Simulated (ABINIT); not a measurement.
# CsPbI2Br (P4/mmm): one start, several treatments of the self-energy

Wanted: the gap of CsPbI2Br (P4/mmm) under several approximations, with cost.

Program: ABINIT 10.8.3. Level of theory: PBE and many-body steps on it, plane waves. Results are calculated unless marked as measured.

### 1. The structure

The structure is tetragonal, space group P4/mmm (No. 123). Conventional cell: a = 6.375 Å, b = 6.375 Å, c = 5.962 Å, α = 90.00°, β = 90.00°, γ = 90.00°. Nearest to Cs lie 8 I at 4.36 Å and 4 Br at 4.51 Å. Pb has 2 Br at 2.98 Å and 4 I at 3.19 Å nearest. Nearest to I lie 2 Pb at 3.19 Å and 4 Cs at 4.36 Å. Br has 2 Pb at 2.98 Å and 4 Cs at 4.51 Å nearest. Farther neighbours and most contacts between anions are not listed.

Structure file:

```cif
data_structure
_symmetry_space_group_name_H-M 'P4/mmm'
_symmetry_Int_Tables_number 123
_cell_length_a 6.3753
_cell_length_b 6.3753
_cell_length_c 5.9622
_cell_angle_alpha 90.000
_cell_angle_beta 90.000
_cell_angle_gamma 90.000
_cell_volume 242.33
loop_
_atom_site_label
_atom_site_type_symbol
_atom_site_symmetry_multiplicity
_atom_site_Wyckoff_symbol
_atom_site_fract_x
_atom_site_fract_y
_atom_site_fract_z
_atom_site_occupancy
Cs1 Cs 1 d 0.50000 0.50000 0.50000 1
Pb1 Pb 1 a 0.00000 0.00000 0.00000 1
I1 I 2 f 0.00000 0.50000 0.00000 1
Br1 Br 1 b 0.00000 0.00000 0.50000 1
```

The cell and positions are those that the Materials Project relaxed with its own functionals (PBE, PBE+U or r2SCAN), kept fixed. Spin-orbit coupling is left out unless a step names it.

### 2. Empty states on the mesh, 2×2×2 mesh, 303 bands

This step: ABINIT 10.8.3; DFT, PBE, plane waves, norm-conserving pseudopotentials.

The sums over transitions need many empty states on a uniform mesh; this step solves for them.

Contents of run.abi:

```
acell 3*1.0 Angstrom
rprim 
  6.375296000000 0.000000000000 0.000000000000
  0.000000000000 6.375296000000 0.000000000000
  0.000000000000 0.000000000000 5.962220000000
ntypat 4
znucl 55 82 53 35
natom 5
typat 1 2 3 3 4
xred 
  0.500000000000 0.500000000000 0.500000000000
  0.000000000000 0.000000000000 0.000000000000
  0.000000000000 0.500000000000 0.000000000000
  0.500000000000 0.000000000000 0.000000000000
  0.000000000000 0.000000000000 0.500000000000
pp_dirpath "pseudos"
pseudos "Cs.upf, Pb.upf, I.upf, Br.upf"
ecut 31
ngkpt 2 2 2
nshiftk 1
shiftk 0 0 0
kptopt 1
chksymbreak 0
iscf -2
irdden 1
istwfk *1
nband 303
nbdbuf 26
tolwfr 1e-09
nstep 60
prtvol 0
indata_prefix "in"
outdata_prefix "out"
tmpdata_prefix "tmp"
```

Launch:

```
OMP_NUM_THREADS=1 mpirun -n 4 abinit run.abi > log
```

Numbers of over 12 decimals in the logs are rounded to 6 here.

Output:

```text
.Version 10.8.3 of ABINIT. v10.8.2 released Aug 2026.

 Symmetries : space group P4/m m m (#123); Bravais tP (primitive tetrag.)
[... echo of the input left out ...]
== DATASET  1 ==================================================================
-   mpi_nproc: 4, omp_nthreads: 1 (-1 if OMP is not activated)

--- !DatasetInfo
iteration_state: {dtset: 1, }
dimensions: {natom: 5, nkpt: 6, mband: 303, nsppol: 1, nspinor: 1, nspden: 1, mpw: 13544, }
cutoff_energies: {ecut:  31.0, pawecutdg:  -1.0, }
[...]
2.14897    2.14897    2.15293    2.16085    2.16109    2.16109    2.17540    2.19351
   2.19399    2.20492    2.20617    2.20618    2.20672    2.21794    2.21796    2.22492
   2.22500    2.23046    2.23228    2.23243    2.24630    2.25628    2.26564
 prteigrs : prtvol=0 or 1, do not print more k-points.

== END DATASET(S) ==============================================================
================================================================================

 -outvars: echo values of variables after computation  --------
            nband         303
             nkpt           6
          spgroup         123
 [... the other variables as echoed above ...]

 Calculation completed.
```

Run time: 8.7 min. Hardware: 4 MPI ranks of Arm Neoverse V2, shared host; peak memory 0.78 GiB.

This step gave:

| Quantity | Value |
| --- | --- |
| gap | 1.465 eV |
| k of the valence top | 0.5, 0.5, 0.5 |
| k of the conduction bottom | 0.5, 0.5, 0.5 |
| least direct gap | 1.465 eV |
| k points computed | 6 |
| lowest point of the top converged band, above the valence top | 54.2195 eV |

On this mesh the gap is 1.465 eV.

The density comes from a self-consistent run that is not shown.

### 3. Screening, 2×2×2 mesh, 277 bands, screening to 122.5 eV

The RPA dielectric matrix is built and inverted for each q.

This step: RPA screening on PBE, plane waves, norm-conserving pseudopotentials.

Edit run.abi of step 2 so:

```diff
@@ -23,10 +23,11 @@
 chksymbreak 0
-iscf -2
-irdden 1
 istwfk *1
-nband 303
-nbdbuf 26
-tolwfr 1e-09
-nstep 60
-prtvol 0
+occopt 1
+irdwfk 1
+optdriver 3
+nband 277
+ecuteps 4.5
+inclvkb 2
+awtr 1
+symchi 1
 indata_prefix "in"
```

Output:

```text
.Version 10.8.3 of ABINIT. v10.8.2 released Aug 2026.

 Symmetries : space group P4/m m m (#123); Bravais tP (primitive tetrag.)
[... echo of the input left out ...]
== DATASET  1 ==================================================================
-   mpi_nproc: 4, omp_nthreads: 1 (-1 if OMP is not activated)

--- !DatasetInfo
iteration_state: {dtset: 1, }
dimensions: {natom: 5, nkpt: 6, mband: 277, nsppol: 1, nspinor: 1, nspden: 1, mpw: 13544, }
cutoff_energies: {ecut:  31.0, pawecutdg:  -1.0, }
electrons: {nelect:   4.40000000E+01, charge:   0.00000000E+00, occopt:   1.00000000E+00, tsmear:   1.00000000E-02, }

 SCREENING: Calculation of the susceptibility and dielectric matrices

 Based on a program developped by R.W. Godby, V. Olevano, G. Onida, and L. Reining.
 Incorporated in ABINIT by V. Olevano, G.-M. Rignanese, and M. Torrent.
.Using double precision arithmetic ; gwpc =  8

[... cell and pseudopotentials left out ...]
--------------------------------------------------------------------------------

 ==== K-mesh for the wavefunctions ====
 Number of points in the irreducible wedge :     6
[... list of points left out ...]
 Together with 16 symmetry operations and time-reversal symmetry
 yields     8 points in the full Brillouin Zone.

 ==== Q-mesh for the screening function ====
 Number of points in the irreducible wedge :     6
[... list of points left out ...]
 Together with 16 symmetry operations and time-reversal symmetry
 yields     8 points in the full Brillouin Zone.

 setmesh: FFT mesh size selected  =    45x   45x   40
          total number of points  =        81000

 vcoul_init : cutoff-mode = AUXILIARY_FUNCTION
 q-points for optical limit:   1
     1)      0.000010    0.000020    0.000030

- screening: taking advantage of time-reversal symmetry
- Maximum band index for partially occupied states nbvw = 22
- Remaining bands to be divided among processors   nbcw = 255
- Number of bands treated by each node ~63

 Number of electrons calculated from density =   44.0000; Expected =   44.0000
 average of density, n =  0.026906
 r_s =    2.0702
 omega_plasma =   15.8227 [eV]

 calculating chi0 at frequencies [eV] :
  1    0.000000E+00    0.000000E+00
  2    0.000000E+00    1.582265E+01

--------------------------------------------------------------------------------
  q-point number  1        q = ( 0.000000, 0.000000, 0.000000) [r.l.u.]
--------------------------------------------------------------------------------
[... chi0 elements left out ...]
 For q-point:  0.000010 0.000020 0.000030
  dielectric constant =   9.9835
  dielectric constant without local fields =  11.4790

  Average fulfillment of the sum rule on Im[epsilon] for q-point    1 :     92.35  [%]
[... wings left out ...]
  q-point number  2        q = ( 0.500000, 0.000000, 0.000000) [r.l.u.]
--------------------------------------------------------------------------------
[... chi0 elements left out ...]
  Average fulfillment of the sum rule on Im[epsilon] for q-point    2 :     99.90  [%]

 [... 4 further q-points ...]
```

Wall time 4 min (4 MPI ranks); peak memory 3.9 GiB.

This step gave:

| Property | Result |
| --- | --- |
| ε∞ with local fields, on this mesh, along the program's q direction | 9.983 |
| the same without local fields | 11.48 |
| plasma frequency | 15.82 eV |
| plane waves in the screening matrix | 727 |

Local fields lower ε∞ by 13 %. On a Γ-centred mesh this coarse the value itself is usually too large, while a short band sum pulls it down.

### 4. G0W0, Godby-Needs plasmon pole

The self-energy is evaluated for the states that the input lists, and the levels follow from it, in one-shot runs by the linearised quasiparticle equation.

This step: G0W0 on PBE, plane waves, norm-conserving pseudopotentials.

Edit run.abi of step 3 so:

```diff
@@ -26,8 +26,17 @@
 irdwfk 1
-optdriver 3
+optdriver 4
 nband 277
+gwcalctyp 0
+ecutsigx 31
+symsigma 1
+nkptgw 2
+kptgw 
+  0.5000000000 0.5000000000 0.5000000000
+  0.0000000000 0.0000000000 0.0000000000
+bdgw 
+  21 24
+  21 24
 ecuteps 4.5
-inclvkb 2
-awtr 1
-symchi 1
+irdscr 1
+ppmodel 1
 indata_prefix "in"
```

Output:

```text
.Version 10.8.3 of ABINIT. v10.8.2 released Aug 2026.

 Symmetries : space group P4/m m m (#123); Bravais tP (primitive tetrag.)
[... echo of the input left out ...]
== DATASET  1 ==================================================================
-   mpi_nproc: 4, omp_nthreads: 1 (-1 if OMP is not activated)

--- !DatasetInfo
iteration_state: {dtset: 1, }
dimensions: {natom: 5, nkpt: 6, mband: 277, nsppol: 1, nspinor: 1, nspden: 1, mpw: 13544, }
cutoff_energies: {ecut:  31.0, pawecutdg:  -1.0, }
electrons: {nelect:   4.40000000E+01, charge:   0.00000000E+00, occopt:   1.00000000E+00, tsmear:   1.00000000E-02, }

 SIGMA: Calculation of the GW corrections

 Based on a program developped by R.W. Godby, V. Olevano, G. Onida, and L. Reining.
 Incorporated in ABINIT by V. Olevano, G.-M. Rignanese, and M. Torrent.
.Using double precision arithmetic ; gwpc =  8

[... cell and pseudopotentials left out ...]
--------------------------------------------------------------------------------

 ==== K-mesh for the wavefunctions ====
 Number of points in the irreducible wedge :     6
[... list of points left out ...]
 Together with 16 symmetry operations and time-reversal symmetry
 yields     8 points in the full Brillouin Zone.

 ==== Q-mesh for screening function ====
 Number of points in the irreducible wedge :     6
[... list of points left out ...]
 Together with 16 symmetry operations and time-reversal symmetry
 yields     8 points in the full Brillouin Zone.

 vcoul_init : cutoff-mode = AUXILIARY_FUNCTION
 q-points for optical limit:   1
     1)      0.000010    0.000020    0.000030
 setmesh: FFT mesh size selected  =    64x   64x   60
          total number of points  =       245760

 Number of electrons calculated from density =   44.0000; Expected =   44.0000
 average of density, n =  0.026906
 r_s =    2.0702
 omega_plasma =   15.8227 [eV]

 === KS Band Gaps ===
  >>>> For spin  1
   Minimum direct gap =   1.4643 [eV], located at k-point      :   0.5000  0.5000  0.5000
   Fundamental gap    =   1.4643 [eV], Top of valence bands at :   0.5000  0.5000  0.5000
                                       Bottom of conduction at :   0.5000  0.5000  0.5000
 SIGMA fundamental parameters:
 PLASMON POLE MODEL  1
 number of plane-waves for SigmaX                13465
 number of plane-waves for SigmaC and W            727
 number of plane-waves for wavefunctions         13465
 number of bands                                   277
 number of independent spin polarizations            1
 number of spinorial components                      1
 number of k-points in IBZ                           6
 number of q-points in IBZ                           6
 number of symmetry operations                      16
 number of k-points in BZ                            8
 number of q-points in BZ                            8
 number of frequencies for dSigma/dE                 9
 frequency step for dSigma/dE [eV]                0.25
 number of omega for Sigma on real axis              0
 max omega for Sigma on real axis  [eV]           0.00
 zcut for avoiding poles [eV]                     0.10

 EPSILON^-1 parameters (SCR file):
 dimension of the eps^-1 matrix on file            727
 dimension of the eps^-1 matrix used               727
 number of plane-waves for wavefunctions         13465
 number of bands                                   277
 number of q-points in IBZ                           6
 number of frequencies                               2
 number of real frequencies                          1
 number of imag frequencies                          1

 matrix elements of self-energy operator (all in [eV])

 Perturbative Calculation

--- !SelfEnergy_ee
iteration_state: {dtset: 1, }
kpoint     : [   0.500,    0.500,    0.500, ]
spin       : 1
KS_gap     :    1.464
QP_gap     :    2.184
Delta_QP_KS:    0.720
data: !SigmaeeData |
     Band     E0 <VxcDFT>   SigX SigC(E0)      Z dSigC/dE  Sig(E)    E-E0       E
       21   0.212 -11.202 -13.988   1.946   0.775  -0.290 -11.854  -0.652  -0.440
       22   1.059 -12.738 -14.703   1.327   0.783  -0.276 -13.237  -0.499   0.560
       23   2.524  -9.504  -6.470  -2.758   0.797  -0.255  -9.283   0.221   2.744
       24   2.524  -9.504  -6.470  -2.758   0.797  -0.255  -9.283   0.221   2.744

--- !SelfEnergy_ee
iteration_state: {dtset: 1, }
kpoint     : [   0.000,    0.000,    0.000, ]
spin       : 1
KS_gap     :    4.416
QP_gap     :    5.248
Delta_QP_KS:    0.832
data: !SigmaeeData |
     Band     E0 <VxcDFT>   SigX SigC(E0)      Z dSigC/dE  Sig(E)    E-E0       E
       21  -0.204 -11.079 -13.977   2.023   0.773  -0.293 -11.756  -0.677  -0.881
       22  -0.204 -11.079 -13.977   2.023   0.773  -0.293 -11.756  -0.677  -0.881
       23   4.212  -5.717  -2.343  -3.187   0.828  -0.208  -5.562   0.155   4.367
       24   5.103  -5.996  -2.567  -3.121   0.826  -0.210  -5.741   0.255   5.359

== END DATASET(S) ==============================================================
================================================================================

 -outvars: echo values of variables after computation  --------
           etotal      0.0000000000E+00
            nband         277
             nkpt           6
          spgroup         123
 [... the other variables as echoed above ...]

 Calculation completed.
```

It took 82 s on 4 MPI ranks; peak memory 3.7 GiB; 5.5 min of CPU time.

Numbers from this step:

```yaml
g0w0_gap_on_the_points_computed: 2.184 eV
starting_gap_on_the_mesh: 1.465 eV
k_of_the_valence_top: 0.5, 0.5, 0.5
k_of_the_conduction_bottom: 0.5, 0.5, 0.5
z_at_the_valence_top: 0.783
z_at_the_conduction_bottom: 0.797
least_direct_g0w0_gap_on_the_computed_points: 2.184 eV
```

The gap on the mesh goes from 1.46 eV to 2.18 eV, a correction of +0.72 eV.

### 5. G0W0, Hybertsen-Louie plasmon pole

Edit run.abi of step 4 so:

```diff
@@ -40,3 +40,3 @@
 irdscr 1
-ppmodel 1
+ppmodel 2
 indata_prefix "in"
```

Output:

```text
.Version 10.8.3 of ABINIT. v10.8.2 released Aug 2026.

 Symmetries : space group P4/m m m (#123); Bravais tP (primitive tetrag.)
[... echo of the input left out ...]
== DATASET  1 ==================================================================
-   mpi_nproc: 4, omp_nthreads: 1 (-1 if OMP is not activated)

--- !DatasetInfo
iteration_state: {dtset: 1, }
dimensions: {natom: 5, nkpt: 6, mband: 277, nsppol: 1, nspinor: 1, nspden: 1, mpw: 13544, }
cutoff_energies: {ecut:  31.0, pawecutdg:  -1.0, }
electrons: {nelect:   4.40000000E+01, charge:   0.00000000E+00, occopt:   1.00000000E+00, tsmear:   1.00000000E-02, }

 SIGMA: Calculation of the GW corrections

 Based on a program developped by R.W. Godby, V. Olevano, G. Onida, and L. Reining.
 Incorporated in ABINIT by V. Olevano, G.-M. Rignanese, and M. Torrent.
.Using double precision arithmetic ; gwpc =  8

[... cell and pseudopotentials left out ...]
--------------------------------------------------------------------------------

 ==== K-mesh for the wavefunctions ====
 Number of points in the irreducible wedge :     6
[... list of points left out ...]
 Together with 16 symmetry operations and time-reversal symmetry
 yields     8 points in the full Brillouin Zone.

 ==== Q-mesh for screening function ====
 Number of points in the irreducible wedge :     6
[... list of points left out ...]
 Together with 16 symmetry operations and time-reversal symmetry
 yields     8 points in the full Brillouin Zone.

 vcoul_init : cutoff-mode = AUXILIARY_FUNCTION
 q-points for optical limit:   1
     1)      0.000010    0.000020    0.000030
 setmesh: FFT mesh size selected  =    64x   64x   60
          total number of points  =       245760

 Number of electrons calculated from density =   44.0000; Expected =   44.0000
[...]
number of omega for Sigma on real axis              0
 max omega for Sigma on real axis  [eV]           0.00
 zcut for avoiding poles [eV]                     0.10

 EPSILON^-1 parameters (SCR file):
 dimension of the eps^-1 matrix on file            727
 dimension of the eps^-1 matrix used               727
 number of plane-waves for wavefunctions         13465
 number of bands                                   277
 number of q-points in IBZ                           6
 number of frequencies                               2
 number of real frequencies                          1
 number of imag frequencies                          1

 matrix elements of self-energy operator (all in [eV])

 Perturbative Calculation

--- !SelfEnergy_ee
iteration_state: {dtset: 1, }
kpoint     : [   0.500,    0.500,    0.500, ]
spin       : 1
KS_gap     :    1.464
QP_gap     :    2.229
Delta_QP_KS:    0.765
data: !SigmaeeData |
     Band     E0 <VxcDFT>   SigX SigC(E0)      Z dSigC/dE  Sig(E)    E-E0       E
       21   0.212 -11.202 -13.988   1.718   0.810  -0.235 -12.066  -0.864  -0.653
       22   1.059 -12.738 -14.703   1.121   0.817  -0.225 -13.427  -0.689   0.370
       23   2.524  -9.504  -6.470  -2.943   0.831  -0.204  -9.428   0.076   2.599
[...]
--- !SelfEnergy_ee
iteration_state: {dtset: 1, }
kpoint     : [   0.000,    0.000,    0.000, ]
spin       : 1
KS_gap     :    4.416
QP_gap     :    5.345
Delta_QP_KS:    0.928
data: !SigmaeeData |
     Band     E0 <VxcDFT>   SigX SigC(E0)      Z dSigC/dE  Sig(E)    E-E0       E
[...]
23   4.212  -5.717  -2.343  -3.338   0.852  -0.174  -5.686   0.030   4.243
       24   5.103  -5.996  -2.567  -3.290   0.851  -0.175  -5.877   0.119   5.223

== END DATASET(S) ==============================================================
================================================================================

 -outvars: echo values of variables after computation  --------
           etotal      0.0000000000E+00
            nband         277
             nkpt           6
          spgroup         123
 [... the other variables as echoed above ...]

 Calculation completed.
```

Wall time 80 s (4 MPI ranks); peak memory 3.5 GiB.

This step gave:

* G0W0 gap on the points computed: 2.229 eV
* starting gap on the mesh: 1.465 eV
* k of the valence top: 0.5, 0.5, 0.5
* k of the conduction bottom: 0.5, 0.5, 0.5
* Z at the valence top: 0.817
* Z at the conduction bottom: 0.831
* least direct G0W0 gap on the computed points: 2.229 eV

Against G0W0 in ABINIT (2×2×2 mesh, 277 bands, screening to 122.5 eV, Godby-Needs plasmon pole), the gap moves by +0.045 eV.

### 6. G0W0, von der Linden-Horsch plasmon pole

Edit run.abi of step 5 so:

```diff
@@ -40,3 +40,3 @@
 irdscr 1
-ppmodel 2
+ppmodel 3
 indata_prefix "in"
```

Output:

```text
.Version 10.8.3 of ABINIT. v10.8.2 released Aug 2026.

 Symmetries : space group P4/m m m (#123); Bravais tP (primitive tetrag.)
[... echo of the input left out ...]
== DATASET  1 ==================================================================
-   mpi_nproc: 4, omp_nthreads: 1 (-1 if OMP is not activated)

--- !DatasetInfo
iteration_state: {dtset: 1, }
dimensions: {natom: 5, nkpt: 6, mband: 277, nsppol: 1, nspinor: 1, nspden: 1, mpw: 13544, }
cutoff_energies: {ecut:  31.0, pawecutdg:  -1.0, }
[...]
Band     E0 <VxcDFT>   SigX SigC(E0)      Z dSigC/dE  Sig(E)    E-E0       E
[...]
23   4.212  -5.717  -2.343  -3.447   0.872  -0.147  -5.781  -0.064   4.148
       24   5.103  -5.996  -2.567  -3.374   0.871  -0.148  -5.948   0.048   5.152

== END DATASET(S) ==============================================================
================================================================================

 -outvars: echo values of variables after computation  --------
           etotal      0.0000000000E+00
            nband         277
             nkpt           6
          spgroup         123
 [... the other variables as echoed above ...]

 Calculation completed.
```

Wall time 50 s (4 MPI ranks); peak memory 3.3 GiB; 3.3 min of CPU time.

This step gave:

```
G0W0 gap on the points computed              : 2.216 eV
starting gap on the mesh                     : 1.465 eV
k of the valence top                         : 0.5, 0.5, 0.5
k of the conduction bottom                   : 0.5, 0.5, 0.5
least direct G0W0 gap on the computed points : 2.216 eV
```

Against G0W0 in ABINIT (2×2×2 mesh, 277 bands, screening to 122.5 eV, Godby-Needs plasmon pole), the gap moves by +0.032 eV.

(Continued in part 2 of 2.)

[Paths, hosts, dates, memory and timing lines, banners, echoed tables and standing remarks are left out of the program output.]

[Logs are printed without paths, hosts, clocks, repeated set-up lines and the standing remarks that a program may print on its own settings, such as how far it seeks lower states.]

[Runs of the session that timed out or met a known fault of the program may be left out.]

[Hosts, paths, dates, database ids (printed as entryN), source tags and the programs' standing remarks are cut or masked in the printed files.]

[G0W0 gaps are taken among the corrected bands and points alone; a level outside them can change the order at an edge.]

[Where the unnamed code stands beside ABINIT at settings called matched, ABINIT's density can come from a denser mesh and the files from another edition; pairs whose starting gaps differed by over 0.03 eV were left out, so agreement reads better than it is.]
